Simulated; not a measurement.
# Be3N2 (P6_3/mmc): H_N, q = −1

One charge state (−1) of a hydrogen on a lattice site in Be3N2 (P6_3/mmc), run in a cell of 120 host atoms with 1 N taken out and 1 H put in.

Main program and level: unnamed code; plane-wave PAW DFT, PBEsol; relaxation and single points of a defect supercell at fixed charge in a uniform background.

## 1. Starting point

The cell holds 120 atoms: 72 Be, 47 N and 1 H. Cell: a = 9.829 Å, b = 9.829 Å, c = 9.710 Å, α = 90.0°, β = 90.0°, γ = 120.0°. It derives from Be3N2 (space group P6_3/mmc). Nearest the centre at fractional (0.500, 0.500, 0.500): H112 at 0.00 Å, Be42 at 1.81 Å, Be70 at 1.81 Å, Be95 at 1.81 Å, Be94 at 1.81 Å, Be101 at 1.81 Å, Be6 at 1.81 Å, Be103 at 2.43 Å. The cell carries charge −1.

Screening for the image-charge correction: ε∞ = (4.54, 4.54, 5.47), ε0 = (11.71, 11.71, 32.82), from a response run on this crystal (DFPT, PBEsol) at that run's own cell.

The cell's shortest repeat is 9.7 Å.

Spin is on, and the cell's moment is fixed at 1 μB.

## 2. Relaxation, PBEsol

Each atom starts 0.05 Å or so off its site in a random direction: a symmetric start keeps its symmetry, and would miss off-centre moves and Jahn–Teller distortions. Forces are taken at one point at (¼, ¼, ¼). The cell holds 1 electron more than the neutral one, with a uniform background that keeps it neutral on the whole. The electron count is odd, so at least one spin is unpaired; this run locks the moment at 1 μB.

The input, qm1_M1.relax/input.yaml:

```yaml
crystal:
  lattice:
    - [8.51188336, 4.91433815, 0.0]
    - [-8.51188336, 4.91433815, 0.0]
    - [0.0, 0.0, 9.71005664]
  atoms:
    - { symbol: Be, position: [0.0, 0.33333333, 0.07824696] }
    - { symbol: Be, position: [0.16666667, 0.16666667, 0.07824696] }
    - { symbol: Be, position: [0.33333333, 0.0, 0.07824696] }
    - { symbol: Be, position: [0.0, 0.16666667, 0.57824696] }
    - { symbol: Be, position: [0.16666667, 0.0, 0.57824696] }
    - { symbol: Be, position: [0.33333333, 0.33333333, 0.57824696] }
    - { symbol: Be, position: [0.0, 0.16666667, 0.92175304] }
    - { symbol: Be, position: [0.16666667, 0.0, 0.92175304] }
    - { symbol: Be, position: [0.33333333, 0.33333333, 0.92175304] }
    - { symbol: Be, position: [0.0, 0.33333333, 0.42175304] }
    - { symbol: Be, position: [0.16666667, 0.16666667, 0.42175304] }
    - { symbol: Be, position: [0.33333333, 0.0, 0.42175304] }
    - { symbol: Be, position: [0.0, 0.0, 0.25] }
    - { symbol: Be, position: [0.16666667, 0.33333333, 0.25] }
    - { symbol: Be, position: [0.33333333, 0.16666667, 0.25] }
    - { symbol: Be, position: [0.0, 0.0, 0.75] }
    - { symbol: Be, position: [0.16666667, 0.33333333, 0.75] }
    - { symbol: Be, position: [0.33333333, 0.16666667, 0.75] }
    - { symbol: "N", position: [0.0, 0.0, 0.0] }
    - { symbol: "N", position: [0.16666667, 0.33333333, 0.0] }
    - { symbol: "N", position: [0.33333333, 0.16666667, 0.0] }
    - { symbol: "N", position: [0.0, 0.0, 0.5] }
    - { symbol: "N", position: [0.16666667, 0.33333333, 0.5] }
    - { symbol: "N", position: [0.33333333, 0.16666667, 0.5] }
    - { symbol: "N", position: [0.0, 0.33333333, 0.25] }
    - { symbol: "N", position: [0.16666667, 0.16666667, 0.25] }
    - { symbol: "N", position: [0.33333333, 0.0, 0.25] }
    - { symbol: "N", position: [0.0, 0.16666667, 0.75] }
    - { symbol: "N", position: [0.16666667, 0.0, 0.75] }
    - { symbol: "N", position: [0.33333333, 0.33333333, 0.75] }
    - { symbol: Be, position: [0.0, 0.83333333, 0.07824696] }
    - { symbol: Be, position: [0.16666667, 0.66666667, 0.07824696] }
    - { symbol: Be, position: [0.33333333, 0.5, 0.07824696] }
    - { symbol: Be, position: [0.0, 0.66666667, 0.57824696] }
    - { symbol: Be, position: [0.16666667, 0.5, 0.57824696] }
    - { symbol: Be, position: [0.33333333, 0.83333333, 0.57824696] }
    - { symbol: Be, position: [0.0, 0.66666667, 0.92175304] }
    - { symbol: Be, position: [0.16666667, 0.5, 0.92175304] }
    - { symbol: Be, position: [0.33333333, 0.83333333, 0.92175304] }
    - { symbol: Be, position: [0.0, 0.83333333, 0.42175304] }
    - { symbol: Be, position: [0.16666667, 0.66666667, 0.42175304] }
    - { symbol: Be, position: [0.33333333, 0.5, 0.42175304] }
    - { symbol: Be, position: [0.0, 0.5, 0.25] }
    - { symbol: Be, position: [0.16666667, 0.83333333, 0.25] }
    - { symbol: Be, position: [0.33333333, 0.66666667, 0.25] }
    - { symbol: Be, position: [0.0, 0.5, 0.75] }
    - { symbol: Be, position: [0.16666667, 0.83333333, 0.75] }
    - { symbol: Be, position: [0.33333333, 0.66666667, 0.75] }
    - { symbol: "N", position: [0.0, 0.5, 0.0] }
    - { symbol: "N", position: [0.16666667, 0.83333333, 0.0] }
    - { symbol: "N", position: [0.33333333, 0.66666667, 0.0] }
    - { symbol: "N", position: [0.0, 0.5, 0.5] }
    - { symbol: "N", position: [0.16666667, 0.83333333, 0.5] }
    - { symbol: "N", position: [0.33333333, 0.66666667, 0.5] }
    - { symbol: "N", position: [0.0, 0.83333333, 0.25] }
    - { symbol: "N", position: [0.16666667, 0.66666667, 0.25] }
    - { symbol: "N", position: [0.33333333, 0.5, 0.25] }
    - { symbol: "N", position: [0.0, 0.66666667, 0.75] }
    - { symbol: "N", position: [0.16666667, 0.5, 0.75] }
    - { symbol: "N", position: [0.33333333, 0.83333333, 0.75] }
    - { symbol: Be, position: [0.5, 0.33333333, 0.07824696] }
    - { symbol: Be, position: [0.66666667, 0.16666667, 0.07824696] }
    - { symbol: Be, position: [0.83333333, 0.0, 0.07824696] }
    - { symbol: Be, position: [0.5, 0.16666667, 0.57824696] }
    - { symbol: Be, position: [0.66666667, 0.0, 0.57824696] }
    - { symbol: Be, position: [0.83333333, 0.33333333, 0.57824696] }
    - { symbol: Be, position: [0.5, 0.16666667, 0.92175304] }
    - { symbol: Be, position: [0.66666667, 0.0, 0.92175304] }
    - { symbol: Be, position: [0.83333333, 0.33333333, 0.92175304] }
    - { symbol: Be, position: [0.5, 0.33333333, 0.42175304] }
    - { symbol: Be, position: [0.66666667, 0.16666667, 0.42175304] }
    - { symbol: Be, position: [0.83333333, 0.0, 0.42175304] }
    - { symbol: Be, position: [0.5, 0.0, 0.25] }
    - { symbol: Be, position: [0.66666667, 0.33333333, 0.25] }
    - { symbol: Be, position: [0.83333333, 0.16666667, 0.25] }
    - { symbol: Be, position: [0.5, 0.0, 0.75] }
    - { symbol: Be, position: [0.66666667, 0.33333333, 0.75] }
    - { symbol: Be, position: [0.83333333, 0.16666667, 0.75] }
    - { symbol: "N", position: [0.5, 0.0, 0.0] }
    - { symbol: "N", position: [0.66666667, 0.33333333, 0.0] }
    - { symbol: "N", position: [0.83333333, 0.16666667, 0.0] }
    - { symbol: "N", position: [0.5, 0.0, 0.5] }
    - { symbol: "N", position: [0.66666667, 0.33333333, 0.5] }
    - { symbol: "N", position: [0.83333333, 0.16666667, 0.5] }
    - { symbol: "N", position: [0.5, 0.33333333, 0.25] }
    - { symbol: "N", position: [0.66666667, 0.16666667, 0.25] }
    - { symbol: "N", position: [0.83333333, 0.0, 0.25] }
    - { symbol: "N", position: [0.5, 0.16666667, 0.75] }
    - { symbol: "N", position: [0.66666667, 0.0, 0.75] }
    - { symbol: "N", position: [0.83333333, 0.33333333, 0.75] }
    - { symbol: Be, position: [0.5, 0.83333333, 0.07824696] }
    - { symbol: Be, position: [0.66666667, 0.66666667, 0.07824696] }
    - { symbol: Be, position: [0.83333333, 0.5, 0.07824696] }
    - { symbol: Be, position: [0.5, 0.66666667, 0.57824696] }
    - { symbol: Be, position: [0.66666667, 0.5, 0.57824696] }
    - { symbol: Be, position: [0.83333333, 0.83333333, 0.57824696] }
    - { symbol: Be, position: [0.5, 0.66666667, 0.92175304] }
    - { symbol: Be, position: [0.66666667, 0.5, 0.92175304] }
    - { symbol: Be, position: [0.83333333, 0.83333333, 0.92175304] }
    - { symbol: Be, position: [0.5, 0.83333333, 0.42175304] }
    - { symbol: Be, position: [0.66666667, 0.66666667, 0.42175304] }
    - { symbol: Be, position: [0.83333333, 0.5, 0.42175304] }
    - { symbol: Be, position: [0.5, 0.5, 0.25] }
    - { symbol: Be, position: [0.66666667, 0.83333333, 0.25] }
    - { symbol: Be, position: [0.83333333, 0.66666667, 0.25] }
    - { symbol: Be, position: [0.5, 0.5, 0.75] }
    - { symbol: Be, position: [0.66666667, 0.83333333, 0.75] }
    - { symbol: Be, position: [0.83333333, 0.66666667, 0.75] }
    - { symbol: "N", position: [0.5, 0.5, 0.0] }
    - { symbol: "N", position: [0.66666667, 0.83333333, 0.0] }
    - { symbol: "N", position: [0.83333333, 0.66666667, 0.0] }
    - { symbol: H, position: [0.5, 0.5, 0.5] }
    - { symbol: "N", position: [0.66666667, 0.83333333, 0.5] }
    - { symbol: "N", position: [0.83333333, 0.66666667, 0.5] }
    - { symbol: "N", position: [0.5, 0.83333333, 0.25] }
    - { symbol: "N", position: [0.66666667, 0.66666667, 0.25] }
    - { symbol: "N", position: [0.83333333, 0.5, 0.25] }
    - { symbol: "N", position: [0.5, 0.66666667, 0.75] }
    - { symbol: "N", position: [0.66666667, 0.5, 0.75] }
    - { symbol: "N", position: [0.83333333, 0.83333333, 0.75] }
  host:
    repeats: [2, 2, 1]
    atoms:
      - { symbol: Be, position: [0.0, 0.66666667, 0.07824696] }
      - { symbol: Be, position: [0.33333333, 0.33333333, 0.07824696] }
      # ... 28 more atoms of the perfect host
total_charge: -1
basis:
  ecutwfc: 420
  xc_grid: 2
hamiltonian:
  xc: pbesol
kpoints:
  mp_grid: { grid: [1, 1, 1], shift: [0.25, 0.25, 0.25] }
magnetization:
  spin_polarized: true
  initial_magnetization: 1
  spin_locking: { lock_magnetization: hard }
scf:
  occupations: { method: fixed }
  max_iter: 100
output:
  forces: true
  charged_corrections:
    epsilon: [4.54, 4.54, 5.47]
    static_epsilon: [11.71, 11.71, 32.82]
    defect_position: [0.5, 0.5, 0.5]
relax:
  f_tol: 0.02
  max_steps: 80
  random_displacement: { amplitude: 0.05, seed: 9430 }
checkpoint:
  write: "../qm1_M1.relax.run"
  compress: false
  write_wavefunctions: true
  write_every: 100000
```

The run is started by

```bash
$ dft run input.yaml --threads 4 --pin off --max-ram 7536MiB --backend cpu --events-out ev --progress --plain --runs-dir out
```

Numbers of over 12 decimals in the logs are rounded to 6 here.

Log:

```text
[... repeated set-up lines and file paths are left out, and long positions are rounded to six places ...]
Engine: dft, aarch64-unknown-linux-gnu
Pseudopotentials: kind: paw
Pseudopotential: Be, paw, valence charge 2, recommended cutoff 420 eV (normal), Be.paw
Pseudopotential: N, paw, valence charge 5, recommended cutoff 420 eV (normal), N.paw
Pseudopotential: H, paw, valence charge 1, recommended cutoff 420 eV (normal), H.paw
Functional definition: PBEsol
  exchange = pbesol_x
  correlation = pbesol_c
Crystal: 120 atoms, lattice volume = 812.349 Å³
Basis set: ecut = 420 eV, 15933 PW (Γ), exchange–correlation on 144×144×144 points (8 copies of the dense FFT grid, shifted against one another)
Bands: 311, of which v1, the nominal top of the filled ones, is band 191 counted from 1 (190 counted from 0)
Symmetry: 1 space group operations
k-points: 1
Non-local potential: Be, projectors of the file, l = 0: 2, l = 1: 2, l = 2: 1
Non-local potential: N, projectors of the file, l = 0: 2, l = 1: 2, l = 2: 1
Non-local potential: H, projectors of the file, l = 0: 2, l = 1: 1
PAW form: soft (Blöchl's): semilocal exchange-correlation on the pseudo side does not see the compensation charge
PAW frozen core: Be, regenerated for the run's functional, and the local potential with it (the file was generated under x = pbe(κ = 0.804, μ = 0.219515), c = pbe(β = 0.066725))
PAW frozen core: N, regenerated for the run's functional, and the local potential with it (the file was generated under x = pbe(κ = 0.804, μ = 0.219515), c = pbe(β = 0.066725))
PAW one-centre angular grid: Be, 110 points (default); XC on 64 Gauss nodes
PAW one-centre angular grid: N, 110 points (default); XC on 64 Gauss nodes
PAW one-centre angular grid: H, 110 points (default); XC on 64 Gauss nodes
Initial density: superposition of atomic densities (chi_scale 0.1, normalization cell, long waves kept (reshape's long-wave potential 0.25 eV rms))
Starting moments: Σ|m| = 1 μB on 120 of 120 sites
Initial wavefunctions: pseudopotential atomic-orbital guess
Functional: x = pbesol(κ = 0.804, μ = 0.123457), c = pbesol(β = 0.046)
SCF iter   1: F=—  HF=-24460.872120 eV  |F-HF|=—  |Δ(HF+E_count)|=         —  Δρ=5.75e-2 (↑5.72e-2 ↓5.75e-2)  dr2=1.26e2  dr2_m=5.64e-2  M=1.000 μB ∫|m|=1.001 μB  β_m=0.30  ethr=3.10e-3  ⟨swp⟩=6.0  Hψ=2292  notcnv=0  defer=234
preconditioner: auto → Resta (q_TF=auto, 2.405 Å⁻¹)  ε∞=3.4  [insulator: Δε(μ)=0.038 eV  Ē_g=16.310 eV  n_scr=198 (ndim 8)  ℏωp=25.4 eV  f_vac=0.000  ε∞_Penn≈3.4]
spin=Collinear: Resta preconditioning applied to the charge; magnetization (m = ρ↑ − ρ↓) channel mixes plain (no charge-response kernel on spin).
SCF iter   2: F=—  HF=-24432.025056 eV  |F-HF|=—  |Δ(HF+E_count)|=    2.88e1  Δρ=3.05e-2 (↑3.02e-2 ↓3.05e-2)  dr2=3.58e1  dr2_m=4.58e-2  M=1.000 μB ∫|m|=1.079 μB  β_m=0.45  ethr=3.10e-3  ⟨swp⟩=2.0  Hψ=1017  notcnv=0  defer=235
SCF iter   3: F=—  HF=-24423.358405 eV  |F-HF|=—  |Δ(HF+E_count)|=    8.67e0  Δρ=1.37e-2 (↑1.36e-2 ↓1.37e-2)  dr2=5.31e0  dr2_m=6.61e-3  M=1.000 μB ∫|m|=1.109 μB  β_m=0.50  ethr=3.10e-3  ⟨swp⟩=3.0  Hψ=786  notcnv=0  defer=236
SCF iter   4: F=—  HF=-24422.539129 eV  |F-HF|=—  |Δ(HF+E_count)|=   8.19e-1  Δρ=6.88e-3 (↑6.88e-3 ↓6.87e-3)  dr2=1.04e0  dr2_m=3.42e-2  M=1.000 μB ∫|m|=1.679 μB  β_m=0.61  ethr=1.39e-3  ⟨swp⟩=2.0  Hψ=646  notcnv=0  defer=236
SCF iter   5: F=—  HF=-24422.575265 eV  |F-HF|=—  |Δ(HF+E_count)|=   3.61e-2  Δρ=2.20e-3 (↑2.20e-3 ↓2.09e-3)  dr2=1.90e-1  dr2_m=7.56e-3  M=1.000 μB ∫|m|=1.950 μB  β_m=0.56  ethr=2.73e-4  ⟨swp⟩=3.0  Hψ=685  notcnv=0  defer=237
SCF iter   6: F=—  HF=-24422.570382 eV  |F-HF|=—  |Δ(HF+E_count)|=   4.88e-3  Δρ=1.01e-3 (↑1.01e-3 ↓8.85e-4)  dr2=1.45e-2  dr2_m=3.47e-3  M=1.000 μB ∫|m|=1.969 μB  β_m=0.66  ethr=4.97e-5  ⟨swp⟩=3.0  Hψ=685  notcnv=0  defer=237
SCF iter   7: F=—  HF=-24422.583607 eV  |F-HF|=—  |Δ(HF+E_count)|=   1.32e-2  Δρ=4.84e-4 (↑4.84e-4 ↓3.85e-4)  dr2=1.91e-3  dr2_m=8.62e-4  M=1.000 μB ∫|m|=1.998 μB  β_m=0.76  ethr=3.80e-6  ⟨swp⟩=4.0  Hψ=853  notcnv=0  defer=237
SCF iter   8: F=—  HF=-24422.587938 eV  |F-HF|=—  |Δ(HF+E_count)|=   4.33e-3  Δρ=3.29e-4 (↑1.88e-4 ↓3.29e-4)  dr2=7.67e-4  dr2_m=4.04e-4  M=1.000 μB ∫|m|=2.005 μB  β_m=0.87  ethr=5.01e-7  ⟨swp⟩=3.5  Hψ=890  notcnv=0  defer=237
SCF iter   9: F=—  HF=-24422.589681 eV  |F-HF|=—  |Δ(HF+E_count)|=   1.74e-3  Δρ=2.80e-4 (↑1.73e-4 ↓2.80e-4)  dr2=3.75e-4  dr2_m=3.43e-4  M=1.000 μB ∫|m|=2.002 μB  β_m=0.94  ethr=2.01e-7  ⟨swp⟩=4.0  Hψ=916  notcnv=0  defer=237
SCF iter  10: F=—  HF=-24422.592959 eV  |F-HF|=—  |Δ(HF+E_count)|=   3.28e-3  Δρ=2.40e-4 (↑1.61e-4 ↓2.40e-4)  dr2=3.30e-4  dr2_m=2.52e-4  M=1.000 μB ∫|m|=1.991 μB  β_m=0.97  ethr=9.85e-8  ⟨swp⟩=5.0  Hψ=1069  notcnv=0  defer=237
SCF iter  11: F=—  HF=-24422.595877 eV  |F-HF|=—  |Δ(HF+E_count)|=   2.92e-3  Δρ=1.68e-4 (↑1.53e-4 ↓1.68e-4)  dr2=2.36e-4  dr2_m=1.40e-4  M=1.000 μB ∫|m|=1.980 μB  β_m=0.89  ethr=8.66e-8  ⟨swp⟩=4.5  Hψ=1192  notcnv=0  defer=237
SCF iter  12: F=—  HF=-24422.597673 eV  |F-HF|=—  |Δ(HF+E_count)|=   1.80e-3  Δρ=1.81e-4 (↑1.44e-4 ↓1.81e-4)  dr2=4.58e-4  dr2_m=1.44e-4  M=1.000 μB ∫|m|=1.982 μB  β_m=0.99  ethr=6.19e-8  ⟨swp⟩=5.5  Hψ=1189  notcnv=0  defer=237
[...]
relax step  15: F+E_penalty+E_count = -24426.69022147 eV  Δ(F+E_penalty+E_count) = -1.873e-2 eV  max|allowed force component| = 4.661e-2 eV/Å  Δτ_max = 0.0327 Å  (5 SCF iters, dr2 threshold 1.01e-5 eV, accepted)
relax step  16: F+E_penalty+E_count = -24426.69181108 eV  Δ(F+E_penalty+E_count) = -1.590e-3 eV  max|allowed force component| = 3.974e-2 eV/Å  Δτ_max = 0.0109 Å  (7 SCF iters, accepted)
relax step  17: F+E_penalty+E_count = -24426.69306175 eV  Δ(F+E_penalty+E_count) = -1.251e-3 eV  max|allowed force component| = 6.838e-2 eV/Å  Δτ_max = 0.0297 Å  (8 SCF iters, accepted)
relax step  18: F+E_penalty+E_count = -24426.69526381 eV  Δ(F+E_penalty+E_count) = -2.202e-3 eV  max|allowed force component| = 3.390e-2 eV/Å  Δτ_max = 0.0103 Å  (5 SCF iters, dr2 threshold 3.40e-6 eV, accepted)
relax step  19: F+E_penalty+E_count = -24426.69673764 eV  Δ(F+E_penalty+E_count) = -1.474e-3 eV  max|allowed force component| = 2.282e-2 eV/Å  Δτ_max = 0.0117 Å  (7 SCF iters, accepted)
[...]
relax step  20: F+E_penalty+E_count = -24426.69776200 eV  Δ(F+E_penalty+E_count) = -1.024e-3 eV  max|allowed force component| = 1.691e-2 eV/Å  Δτ_max = 0.0172 Å  (7 SCF iters, accepted)
NSCF: frozen V_eff on 1 k-points
the band table was solved once a step of the walk had ended and its energy, with any forces and stress, was formed, with the checks that follow a solve (3312 applications of the Hamiltonian). They found nothing against the state; [...]
SCF converged after 7 iterations
Stability checked in part: among states of this total moment the steps that led to this state did not find it unstable. No probe was made; neither looks for a lower state of another moment (fixed_total_moment; see scf.lower_state_search)
Magnetization: 1.0000 μB (191.0000 up, 190.0000 down)
Absolute magnetization: 1.0758 μB (∫|ρ↑−ρ↓|, with the PAW one-centre terms)
Spin contamination: 0.0035 ħ² per cell (⟨S²⟩ above its minimum at these occupations)
Per-site moments (μB) at R_I (Å): [(7.518781491052095e-5, 0.686812), (3.649875330085827e-5, 0.687122), (4.754193963323753e-5, 0.688657), [... 117 left out ...]
Free energy (F): -24426.697762 eV
Harris-Foulkes:  -24426.697762 eV  (|F-HF|=1.06e-10)
Internal energy: -24426.697762 eV  (E = F + TS)
E sigma→0 (E₀):  -24426.697762 eV
Fermi energy:    10.916962 (↑ 10.916962, ↓ 9.636547) eV
--- Per-component energies (eV) ---
  E_band       = 651.945560
  E_kinetic    = 7876.062446
  E_local      = -9738.267166  (includes V_loc(G=0)·N_el)
  E_nonlocal   = 2480.173805
  E_hartree    = 3121.297405
  E_xc         = -4296.399403
  E_vxc        = -5184.008652  (∫ρ·V_xc dr)
  E_paw        = -9900.289619  (= ΣΔE_a)
  E_vpaw       = -1024.612935  (= ΣTr[D̂ρ^β])
  E_aug_tail   = 0.003203  (compensation charges beyond the density's cutoff)
  E_ewald      = -13971.285332
  E_core_change = 2.006900  (= ΣΔE_core)
  E_smearing   = -0.000000  (= −TS)
  E_closure    = 0.000000  (closes the sum)
  E_deformation_potential = -18.589464  (in the stress; not in F)
  Σ components = -24426.697762   (vs F -24426.697762, Δ=0.00e0)
--- Forces (eV/Å), atoms counted from 1 ---
  atom   1  Be     0.00628113    -0.00153568    -0.00460275
  atom   2  Be     0.00001952     0.00175154    -0.00066250
  [... 3 atoms left out ...]
  atom   6  Be    -0.01126512    -0.00957728     0.00076203
  [... 35 atoms left out ...]
  atom  42  Be    -0.00189675    -0.00128730    -0.00072941
  [... 27 atoms left out ...]
  atom  70  Be    -0.00626682     0.00905620     0.00486495
  [... 12 atoms left out ...]
  atom  83  N      0.00257713     0.00217332    -0.00240971
  [... 10 atoms left out ...]
  atom  94  Be    -0.00512461    -0.01187519    -0.00690957
  atom  95  Be    -0.00128950    -0.01048597    -0.00639212
  [... 5 atoms left out ...]
  atom 101  Be    -0.00253547    -0.00393388    -0.00836431
  [... 1 atom left out ...]
  atom 103  Be     0.01082675     0.00947648     0.00795428
  [... 2 atoms left out ...]
  atom 106  Be    -0.00509951    -0.01691188    -0.00050660
  [... 5 atoms left out ...]
  atom 112  H      0.00555423     0.00815494     0.00590900
  [... 8 atoms left out ...]
  max |Σ_I F_I| component: 7.72e-5 eV/Å
--- Charged-cell corrections in eV (Makov–Payne, q = -1.000 e, ε = [11.710, 11.710, 32.820]) ---
  F (periodic)     = -24426.697762  (uncorrected; the corrections below are reported, never added to it)
  E_corr1          = +0.124288  (monopole, q²α_M/2ε̄L, of the cell on which ε is isotropic)
  F Makov-Payne    = -24426.573474  (F + E_corr1; no measured alignment; for a localised charge, not one spread in a band: unchecked)
  no potential alignment in this run, which stands beside a crystal: run the host's input off dft write-host-input, and read the two finished runs by dft place-levels (neither reads a slab, a wire or a sheet, whose cell leaves a vacuum)
--- Band table (eV) ---
  k-point 0 ↑: bands = ["-8.3020", "-8.0508", "-7.9922", "-7.9171", [... 303 left out ...] "19.4133", "19.4649", "19.4811", "19.5200"]
  k-point 0 ↓: bands = ["-8.2951", "-8.0453", "-7.9838", "-7.9088", [... 303 left out ...] "19.4282", "19.4819", "19.5043", "19.5358"]
--- Relaxed structure (20 steps of the walk, 19 accepted, 0 SCFs on fresh bases) ---
  F+E_penalty+E_count = -24426.69776200 eV   max|allowed force component| = 1.691e-2 eV/Å
  atoms:
    - { symbol: Be, position: [0.000572, 0.332480, 0.076209] }
    - { symbol: Be, position: [0.170036, 0.168726, 0.076220] }
    [... 3 atoms left out ...]
    - { symbol: Be, position: [0.313508, 0.324699, 0.580989] }
    [... 35 atoms left out ...]
    - { symbol: Be, position: [0.327699, 0.489899, 0.423289] }
    [... 27 atoms left out ...]
    - { symbol: Be, position: [0.508911, 0.344539, 0.416532] }
    [... 12 atoms left out ...]
    - { symbol: N, position: [0.671029, 0.333788, 0.499021] }
    [... 10 atoms left out ...]
    - { symbol: Be, position: [0.501989, 0.673841, 0.583781] }
    - { symbol: Be, position: [0.681717, 0.509734, 0.572397] }
    [... 5 atoms left out ...]
    - { symbol: Be, position: [0.672651, 0.657794, 0.420079] }
    [... 1 atom left out ...]
    - { symbol: Be, position: [0.502266, 0.498585, 0.273241] }
    [... 2 atoms left out ...]
    - { symbol: Be, position: [0.497766, 0.503062, 0.729573] }
    [... 5 atoms left out ...]
    - { symbol: H, position: [0.418486, 0.495942, 0.568549] }
    [... 8 atoms left out ...]
```

The job ended after 8 min (4 threads of Arm Neoverse V2, shared host; peak memory 2.9 GiB).

(Continued in part 2 of 2.)

[Logs are printed without paths, hosts, clocks, repeated set-up lines and the standing remarks that a program may print on its own settings, such as how far it seeks lower states.]

[Hosts, paths, dates, database ids (printed as entryN), source tags and the programs' standing remarks are cut or masked in the printed files.]

[A defect's name tells the site on which it was built; relaxed atoms can leave that site.]

[For some hosts the program warned that the k-mesh of the response run may be too coarse for force constants and the static dielectric constant; such warnings are not shown here.]
